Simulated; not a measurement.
# The vacancy V_Li in LiMgVO4 (Cmcm) at charge −1

Aim: the structure, spin and electronic states of V_Li in LiMgVO4 (Cmcm) with charge −1. The model is a cell of 56 host atoms with 1 Li taken out.

Main program and level: unnamed code; plane-wave PAW DFT, PBEsol; relaxation and single points of a defect supercell at fixed charge in a uniform background.

## Step 1: The structure

The cell holds 55 atoms: 7 Li, 8 Mg, 8 V and 32 O. Its edges and angles: a = 10.594 Å, b = 8.385 Å, c = 10.248 Å, α = 68.5°, β = 47.4°, γ = 64.1°. It derives from LiMgVO4 (space group Cmcm). Nearest the centre at fractional (0.544, 0.706, 0.294): O24 at 1.93 Å, O54 at 1.93 Å, O51 at 2.08 Å, O30 at 2.08 Å, V22 at 2.64 Å, O50 at 3.08 Å, O28 at 3.08 Å, V18 at 3.12 Å. The cell carries charge −1.

The host's dielectric constants go in as inputs: (3.63, 3.69, 3.60) for the electrons alone, (12.15, 8.58, 7.38) with the ions, from a response run on this crystal (DFPT, PBEsol) at that run's own cell.

The cell's shortest repeat is 8.4 Å.

## Step 2: Relaxation, PBEsol

Random displacements of about 0.05 Å break the site symmetry at the start, so that the relaxation can reach a distorted minimum if there is one. Forces are taken at one point at (¼, ¼, ¼). The cell holds 1 electron more than the neutral one, with a uniform background that keeps it neutral on the whole.

Input file qm1.relax/input.yaml:

```yaml
crystal:
  lattice:
    - [0.0, 8.5717248, 6.22503206]
    - [5.61714234, 0.0, 6.22503206]
    - [5.61714234, 8.5717248, 0.0]
  atoms:
    - { symbol: Li, position: [0.4561773, 0.2938227, 0.2061773] }
    - { symbol: Li, position: [0.4561773, 0.2938227, 0.7061773] }
    - { symbol: Li, position: [0.9561773, 0.7938227, 0.2061773] }
    - { symbol: Li, position: [0.9561773, 0.7938227, 0.7061773] }
    - { symbol: Li, position: [0.0438227, 0.2061773, 0.2938227] }
    - { symbol: Li, position: [0.0438227, 0.2061773, 0.7938227] }
    - { symbol: Li, position: [0.5438227, 0.7061773, 0.7938227] }
    - { symbol: Mg, position: [0.0, 0.5, 0.0] }
    - { symbol: Mg, position: [0.0, 0.5, 0.5] }
    - { symbol: Mg, position: [0.5, 0.0, 0.0] }
    - { symbol: Mg, position: [0.5, 0.0, 0.5] }
    - { symbol: Mg, position: [0.25, 0.75, 0.25] }
    - { symbol: Mg, position: [0.25, 0.75, 0.75] }
    - { symbol: Mg, position: [0.75, 0.25, 0.25] }
    - { symbol: Mg, position: [0.75, 0.25, 0.75] }
    - { symbol: V, position: [0.30234376, 0.44765624, 0.05234376] }
    - { symbol: V, position: [0.30234376, 0.44765624, 0.55234376] }
    - { symbol: V, position: [0.80234376, 0.94765624, 0.05234376] }
    - { symbol: V, position: [0.80234376, 0.94765624, 0.55234376] }
    - { symbol: V, position: [0.19765624, 0.05234376, 0.44765624] }
    - { symbol: V, position: [0.19765624, 0.05234376, 0.94765624] }
    - { symbol: V, position: [0.69765624, 0.55234376, 0.44765624] }
    - { symbol: V, position: [0.69765624, 0.55234376, 0.94765624] }
    - { symbol: O, position: [0.35567399, 0.61446977, 0.38553023] }
    - { symbol: O, position: [0.35567399, 0.61446977, 0.88553023] }
    - { symbol: O, position: [0.85567399, 0.11446977, 0.38553023] }
    - { symbol: O, position: [0.85567399, 0.11446977, 0.88553023] }
    - { symbol: O, position: [0.25754378, 0.99245622, 0.26235582] }
    - { symbol: O, position: [0.25754378, 0.99245622, 0.76235582] }
    - { symbol: O, position: [0.75754378, 0.49245622, 0.26235582] }
    - { symbol: O, position: [0.75754378, 0.49245622, 0.76235582] }
    - { symbol: O, position: [0.24245622, 0.50754378, 0.23764418] }
    - { symbol: O, position: [0.24245622, 0.50754378, 0.73764418] }
    - { symbol: O, position: [0.74245622, 0.00754378, 0.23764418] }
    - { symbol: O, position: [0.74245622, 0.00754378, 0.73764418] }
    - { symbol: O, position: [0.36446977, 0.10567399, 0.39432601] }
    - { symbol: O, position: [0.36446977, 0.10567399, 0.89432601] }
    - { symbol: O, position: [0.86446977, 0.60567399, 0.39432601] }
    - { symbol: O, position: [0.86446977, 0.60567399, 0.89432601] }
    - { symbol: O, position: [0.14432601, 0.88553023, 0.11446977] }
    - { symbol: O, position: [0.14432601, 0.88553023, 0.61446977] }
    - { symbol: O, position: [0.64432601, 0.38553023, 0.11446977] }
    - { symbol: O, position: [0.64432601, 0.38553023, 0.61446977] }
    - { symbol: O, position: [0.48764418, 0.26235582, 0.49245622] }
    - { symbol: O, position: [0.48764418, 0.26235582, 0.99245622] }
    - { symbol: O, position: [0.98764418, 0.76235582, 0.49245622] }
    - { symbol: O, position: [0.98764418, 0.76235582, 0.99245622] }
    - { symbol: O, position: [0.01235582, 0.23764418, 0.00754378] }
    - { symbol: O, position: [0.01235582, 0.23764418, 0.50754378] }
    - { symbol: O, position: [0.51235582, 0.73764418, 0.00754378] }
    - { symbol: O, position: [0.51235582, 0.73764418, 0.50754378] }
    - { symbol: O, position: [0.13553023, 0.39432601, 0.10567399] }
    - { symbol: O, position: [0.13553023, 0.39432601, 0.60567399] }
    - { symbol: O, position: [0.63553023, 0.89432601, 0.10567399] }
    - { symbol: O, position: [0.63553023, 0.89432601, 0.60567399] }
  host:
    repeats: [1, 1, 1]
    atoms:
      - { symbol: Li, position: [0.4561773, 0.2938227, 0.2061773] }
      - { symbol: Li, position: [0.4561773, 0.2938227, 0.7061773] }
      # ... 54 more atoms of the perfect host
total_charge: -1
basis:
  ecutwfc: 420
  xc_grid: 2
hamiltonian:
  xc: pbesol
kpoints:
  mp_grid: { grid: [1, 1, 1], shift: [0.25, 0.25, 0.25] }
scf:
  occupations: { method: fixed }
  max_iter: 80
output:
  forces: true
  charged_corrections:
    epsilon: [3.63, 3.69, 3.6]
    static_epsilon: [12.15, 8.58, 7.38]
    defect_position: [0.543823, 0.706177, 0.293823]
relax:
  f_tol: 0.02
  max_steps: 80
  random_displacement: { amplitude: 0.05, seed: 5104 }
checkpoint:
  write: "../qm1.relax.run"
  compress: false
  write_wavefunctions: true
  write_every: 100000
```

Command:

```
dft run input.yaml --threads 4 --pin off --max-ram 7536MiB --backend cpu --events-out ev --progress --plain --runs-dir out
```

Numbers of over 12 decimals in the logs are rounded to 6 here.

What it wrote:

```text
[... repeated set-up lines and file paths are left out, and long positions are rounded to six places ...]
Engine: dft, aarch64-unknown-linux-gnu
Pseudopotentials: kind: paw
Pseudopotential: Li, paw, valence charge 3, recommended cutoff 420 eV (normal), Li.paw
Pseudopotential: Mg, paw, valence charge 10, recommended cutoff 420 eV (normal), Mg.paw
Pseudopotential: V, paw, valence charge 13, recommended cutoff 420 eV (normal), V.paw
Pseudopotential: O, paw, valence charge 6, recommended cutoff 420 eV (normal), O.paw
Functional definition: PBEsol
  exchange = pbesol_x
  correlation = pbesol_c
Crystal: 55 atoms, lattice volume = 599.453 Å³
Basis set: ecut = 420 eV, 11639 PW (Γ), exchange–correlation on 144×120×144 points (8 copies of the dense FFT grid, shifted against one another)
Bands: 254, of which v1, the nominal top of the filled ones, is band 199 counted from 1 (198 counted from 0)
Symmetry: 1 space group operations
k-points: 1
Non-local potential: Li, projectors of the file, l = 0: 3, l = 1: 2, l = 2: 1
Non-local potential: Mg, projectors of the file, l = 0: 3, l = 1: 2, l = 2: 1
Non-local potential: V, projectors of the file, l = 0: 3, l = 1: 2, l = 2: 3, l = 3: 1
Non-local potential: O, projectors of the file, l = 0: 2, l = 1: 2, l = 2: 1
PAW form: soft (Blöchl's): semilocal exchange-correlation on the pseudo side does not see the compensation charge
PAW frozen core: Mg, regenerated for the run's functional, and the local potential with it (the file was generated under x = pbe(κ = 0.804, μ = 0.219515), c = pbe(β = 0.066725))
PAW frozen core: V, regenerated for the run's functional, and the local potential with it (the file was generated under x = pbe(κ = 0.804, μ = 0.219515), c = pbe(β = 0.066725))
PAW frozen core: O, regenerated for the run's functional, and the local potential with it (the file was generated under x = pbe(κ = 0.804, μ = 0.219515), c = pbe(β = 0.066725))
PAW one-centre angular grid: Li, 110 points (default); XC on 64 Gauss nodes
PAW one-centre angular grid: Mg, 110 points (default); XC on 64 Gauss nodes
PAW one-centre angular grid: V, 590 points (default); XC on 64 Gauss nodes
PAW one-centre angular grid: O, 110 points (default); XC on 64 Gauss nodes
Initial density: superposition of atomic densities (neutral atoms scaled as one to the charged cell's electrons: chi_scale 0, normalization atom), corrected by the library's trained network
Initial wavefunctions: pseudopotential atomic-orbital guess
Functional: x = pbesol(κ = 0.804, μ = 0.123457), c = pbesol(β = 0.046)
SCF iter   1: F=—  HF=-57796.818614 eV  |F-HF|=—  |Δ(HF+E_count)|=         —  Δρ=1.68e-2  dr2=1.23e0  ethr=1.77e-3  ⟨swp⟩=4.0  Hψ=674  notcnv=0  defer=48
preconditioner: auto → Resta (q_TF=auto, 2.548 Å⁻¹)  ε∞=5.5  [insulator: Δε(μ)=3.137 eV  Ē_g=11.454 eV  n_scr=174 (ndim 8)  ℏωp=24.3 eV  f_vac=0.026  ε∞_Penn≈5.5]
SCF iter   2: F=—  HF=-57796.438833 eV  |F-HF|=—  |Δ(HF+E_count)|=   3.80e-1  Δρ=4.73e-3  dr2=1.26e-1  ethr=3.10e-4  ⟨swp⟩=2.0  Hψ=380  notcnv=0  defer=51
SCF iter   3: F=—  HF=-57796.423550 eV  |F-HF|=—  |Δ(HF+E_count)|=   1.53e-2  Δρ=3.88e-3  dr2=1.09e-1  ethr=3.17e-5  ⟨swp⟩=2.0  Hψ=400  notcnv=0  defer=53
SCF iter   4: F=—  HF=-57796.411776 eV  |F-HF|=—  |Δ(HF+E_count)|=   1.18e-2  Δρ=1.45e-3  dr2=1.30e-2  ethr=2.73e-5  ⟨swp⟩=2.0  Hψ=306  notcnv=0  defer=53
SCF iter   5: F=—  HF=-57796.411673 eV  |F-HF|=—  |Δ(HF+E_count)|=   1.03e-4  Δρ=1.00e-3  dr2=6.53e-3  ethr=3.27e-6  ⟨swp⟩=2.0  Hψ=309  notcnv=0  defer=53
SCF iter   6: F=—  HF=-57796.411845 eV  |F-HF|=—  |Δ(HF+E_count)|=   1.72e-4  Δρ=2.93e-4  dr2=5.86e-4  ethr=1.64e-6  ⟨swp⟩=2.0  Hψ=355  notcnv=0  defer=53
SCF iter   7: F=—  HF=-57796.411907 eV  |F-HF|=—  |Δ(HF+E_count)|=   6.22e-5  Δρ=2.78e-4  dr2=5.49e-4  ethr=1.47e-7  ⟨swp⟩=2.0  Hψ=357  notcnv=0  defer=53
SCF iter   8: F=—  HF=-57796.411878 eV  |F-HF|=—  |Δ(HF+E_count)|=   2.87e-5  Δρ=7.50e-5  dr2=4.42e-5  ethr=1.38e-7  ⟨swp⟩=2.0  Hψ=304  notcnv=0  defer=53
SCF iter   9: F=—  HF=-57796.411882 eV  |F-HF|=—  |Δ(HF+E_count)|=   4.05e-6  Δρ=4.84e-5  dr2=1.84e-5  ethr=1.11e-8  ⟨swp⟩=2.0  Hψ=305  notcnv=0  defer=53
SCF iter  10: F=-57796.411877 eV  HF=-57796.411884 eV  |F-HF|=6.70e-6  |Δ(HF+E_count)|=   1.45e-6  Δρ=3.51e-5  dr2=9.27e-6  ethr=2.51e-9  ⟨swp⟩=4.0  Hψ=650  notcnv=0
SCF 1 converged in 10 iterations: F = -57796.411877 eV  dr2 = 9.27e-6
  greatest PAW one-centre occupation: 1.000 electrons in one spin orbital (limit 2), on the Mg atom at site 11 (counted from 0), in its partial waves of l = 0
relax step   1: F+E_penalty+E_count = -57796.41187715 eV  Δ(F+E_penalty+E_count) = +0.000e0 eV  max|allowed force component| = 5.670e0 eV/Å  Δτ_max = 0.0000 Å  (10 SCF iters, dr2 threshold 1.00e-5 eV, accepted)
[... the SCF cycles and remarks between the steps are left out from here to the last step ...]
relax step   2: F+E_penalty+E_count = -57797.72948148 eV  Δ(F+E_penalty+E_count) = -1.318e0 eV  max|allowed force component| = 2.653e0 eV/Å  Δτ_max = 0.1099 Å  (7 SCF iters, dr2 threshold 1.00e-4 eV, accepted)
relax step   3: F+E_penalty+E_count = -57798.13553702 eV  Δ(F+E_penalty+E_count) = -4.061e-1 eV  max|allowed force component| = 1.618e-1 eV/Å  Δτ_max = 0.1866 Å  (8 SCF iters, dr2 threshold 1.00e-4 eV, accepted)
relax step   4: F+E_penalty+E_count = -57798.13956738 eV  Δ(F+E_penalty+E_count) = -4.030e-3 eV  max|allowed force component| = 2.055e-1 eV/Å  Δτ_max = 0.2000 Å  (10 SCF iters, dr2 threshold 1.64e-6 eV, accepted)
relax step   5: F+E_penalty+E_count = -57798.16182054 eV  Δ(F+E_penalty+E_count) = -2.225e-2 eV  max|allowed force component| = 1.651e-2 eV/Å  Δτ_max = 0.1209 Å  (9 SCF iters, dr2 threshold 2.64e-6 eV, accepted)
iter 1 solved again at ethr=2.06e-10 eV; its pass at ethr=3.10e-3 eV (dr2=8.20e-7 eV) is discarded
SCF iter   1: F=—  HF=-57798.161805 eV  |F-HF|=—  |Δ(HF+E_count)|=         —  Δρ=1.12e-5  dr2=8.20e-7  ethr=2.06e-10  ⟨swp⟩=1.0  Hψ=595  notcnv=0  defer=44
SCF iter   2: F=—  HF=-57798.161821 eV  |F-HF|=—  |Δ(HF+E_count)|=   1.56e-5  Δρ=9.89e-6  dr2=6.94e-7  ethr=2.06e-10  ⟨swp⟩=2.0  Hψ=409  notcnv=0  defer=44
SCF iter   3: F=—  HF=-57798.161821 eV  |F-HF|=—  |Δ(HF+E_count)|=   3.65e-8  Δρ=4.14e-6  dr2=1.34e-7  ethr=1.74e-10  ⟨swp⟩=2.0  Hψ=353  notcnv=0  defer=44
SCF iter   4: F=-57798.161821 eV  HF=-57798.161821 eV  |F-HF|=3.89e-8  |Δ(HF+E_count)|=   9.59e-8  Δρ=3.02e-6  dr2=6.15e-8  ethr=2.51e-11  ⟨swp⟩=4.0  Hψ=658  notcnv=0
SCF 6 converged in 4 iterations: F = -57798.161821 eV  dr2 = 6.15e-8
relax step   6: F+E_penalty+E_count = -57798.16182098 eV  Δ(F+E_penalty+E_count) = -4.330e-7 eV  max|allowed force component| = 1.650e-2 eV/Å  Δτ_max = 0.0000 Å  (4 SCF iters, accepted)
NSCF: frozen V_eff on 1 k-points
the band table was solved once a step of the walk had ended and its energy, with any forces and stress, was formed, with the checks that follow a solve (1029 applications of the Hamiltonian). They found nothing against the state; [...]
SCF converged after 4 iterations
Free energy (F): -57798.161821 eV
Harris-Foulkes:  -57798.161821 eV  (|F-HF|=3.89e-8)
Internal energy: -57798.161821 eV  (E = F + TS)
E sigma→0 (E₀):  -57798.161821 eV
Fermi energy:    5.094837 eV
--- Per-component energies (eV) ---
  E_band       = -5813.396361
  E_kinetic    = 9082.336361
  E_local      = -36500.453058  (includes V_loc(G=0)·N_el)
  E_nonlocal   = 1689.262896
  E_hartree    = 13812.276142
  E_xc         = -3687.739919
  E_vxc        = -4726.053838  (∫ρ·V_xc dr)
  E_paw        = -15933.114666  (= ΣΔE_a)
  E_vpaw       = -2983.122742  (= ΣTr[D̂ρ^β])
  E_aug_tail   = 0.081153  (compensation charges beyond the density's cutoff)
  E_ewald      = -26263.608274
  E_core_change = 2.797544  (= ΣΔE_core)
  E_smearing   = -0.000000  (= −TS)
  E_closure    = 0.000000  (closes the sum)
  E_deformation_potential = -15.403329  (in the stress; not in F)
  Σ components = -57798.161821   (vs F -57798.161821, Δ=0.00e0)
--- Forces (eV/Å), atoms counted from 1 ---
  atom   1  Li     0.00137212    -0.00146789     0.00147430
  atom   2  Li     0.00031562     0.00007700     0.00248430
  [... 14 atoms left out ...]
  atom  17  V     -0.01168974    -0.00295917    -0.00505101
  atom  18  V     -0.00187784     0.00346697     0.00275010
  [... 3 atoms left out ...]
  atom  22  V      0.00263622     0.00973284     0.00085466
  [... 1 atom left out ...]
  atom  24  O      0.00359560     0.01327715    -0.01452863
  [... 3 atoms left out ...]
  atom  28  O     -0.00501734     0.00288719     0.00104653
  [... 1 atom left out ...]
  atom  30  O      0.00170007    -0.00638675    -0.00058517
  [... 5 atoms left out ...]
  atom  36  O     -0.00081804    -0.00587085     0.00594711
  [... 13 atoms left out ...]
  atom  50  O      0.00513538     0.00594200    -0.00141004
  atom  51  O     -0.00254480    -0.00186230     0.00055188
  [... 2 atoms left out ...]
  atom  54  O      0.00069856     0.00752554     0.01402719
  [... 1 atom left out ...]
  max |Σ_I F_I| component: 1.26e-5 eV/Å
--- Charged-cell corrections in eV (Makov–Payne, q = -1.000 e, ε = [12.150, 8.580, 7.380]) ---
  F (periodic)     = -57798.161821  (uncorrected; the corrections below are reported, never added to it)
  E_corr1          = +0.266744  (monopole, q²α_M/2ε̄L, of the cell on which ε is isotropic)
  F Makov-Payne    = -57797.895077  (F + E_corr1; no measured alignment; for a localised charge, not one spread in a band: unchecked)
  no potential alignment in this run, which stands beside a crystal: run the host's input off dft write-host-input, and read the two finished runs by dft place-levels (neither reads a slab, a wire or a sheet, whose cell leaves a vacuum)
--- Band table (eV) ---
  k-point 0: bands = ["-66.9411", "-66.9393", "-66.9160", "-66.9146", [... 246 left out ...] "14.9167", "14.9906", "15.2367", "15.4618"]
--- Relaxed structure (6 steps of the walk, 6 accepted, 0 SCFs on fresh bases) ---
  F+E_penalty+E_count = -57798.16182098 eV   max|allowed force component| = 1.650e-2 eV/Å
  atoms:
    - { symbol: Li, position: [0.457527, 0.292662, 0.206031] }
    - { symbol: Li, position: [0.456903, 0.295151, 0.703838] }
    [... 14 atoms left out ...]
    - { symbol: V, position: [0.300233, 0.446351, 0.553199] }
    - { symbol: V, position: [0.803795, 0.949875, 0.049593] }
    [... 3 atoms left out ...]
    - { symbol: V, position: [0.696389, 0.553727, 0.445964] }
    [... 1 atom left out ...]
    - { symbol: O, position: [0.345385, 0.609860, 0.389957] }
    [... 3 atoms left out ...]
    - { symbol: O, position: [0.255643, 0.994369, 0.260489] }
    [... 1 atom left out ...]
    - { symbol: O, position: [0.770212, 0.479875, 0.261828] }
    [... 5 atoms left out ...]
    - { symbol: O, position: [0.364958, 0.105705, 0.393026] }
    [... 13 atoms left out ...]
    - { symbol: O, position: [0.510945, 0.739368, 0.005302] }
    - { symbol: O, position: [0.512342, 0.737922, 0.519828] }
    [... 2 atoms left out ...]
    - { symbol: O, position: [0.640204, 0.904665, 0.095229] }
    [... 1 atom left out ...]
```

Wall time 50 s (4 threads of Arm Neoverse V1, shared host); peak memory 1.2 GiB.

Relaxation path:

```
step  energy less that of the first step (eV)  largest force component (eV/Å)
   1                                   0.0000                          5.6697
   2                                  -1.3176                          2.6533
   3                                  -1.7237                          0.1618
   4                                  -1.7277                          0.2055
   5                                  -1.7499                          0.0165
   6                                  -1.7499                          0.0165
```

The atoms that moved most (Å, from the sites as typed, ahead of the random displacement, the mean shift of all atoms taken out):

```
atom      dx      dy      dz  length
 O51   0.073   0.105   0.001   0.128
 O30  -0.071   0.104   0.000   0.126
 O24   0.001  -0.050  -0.094   0.106
 O54   0.002  -0.049   0.093   0.105
 Li5   0.072  -0.025   0.000   0.076
 Li7  -0.066  -0.025   0.000   0.071
 O53   0.001   0.002  -0.043   0.044
 O27   0.001   0.000   0.042   0.042
```

The largest force component ends at 0.0165 eV/Å, within the tolerance of 0.02 eV/Å. The energy fell by 1.75 eV, counted from the randomly displaced start.

Neighbours of the ideal centre at the end:

```csv
atom,distance (Å)
O24,2.034
O54,2.034
O51,2.208
O30,2.209
V22,2.612
O28,3.106
O50,3.106
V17,3.137
V18,3.138
O36,3.194
O41,3.194
```

[end of part 1 of 2]

[Logs are printed without paths, hosts, clocks, repeated set-up lines and the standing remarks that a program may print on its own settings, such as how far it seeks lower states.]

[Hosts, paths, dates, database ids (printed as entryN), source tags and the programs' standing remarks are cut or masked in the printed files.]

[A defect's name tells the site on which it was built; relaxed atoms can leave that site.]

[For some hosts the program warned that the k-mesh of the response run may be too coarse for force constants and the static dielectric constant; such warnings are not shown here.]
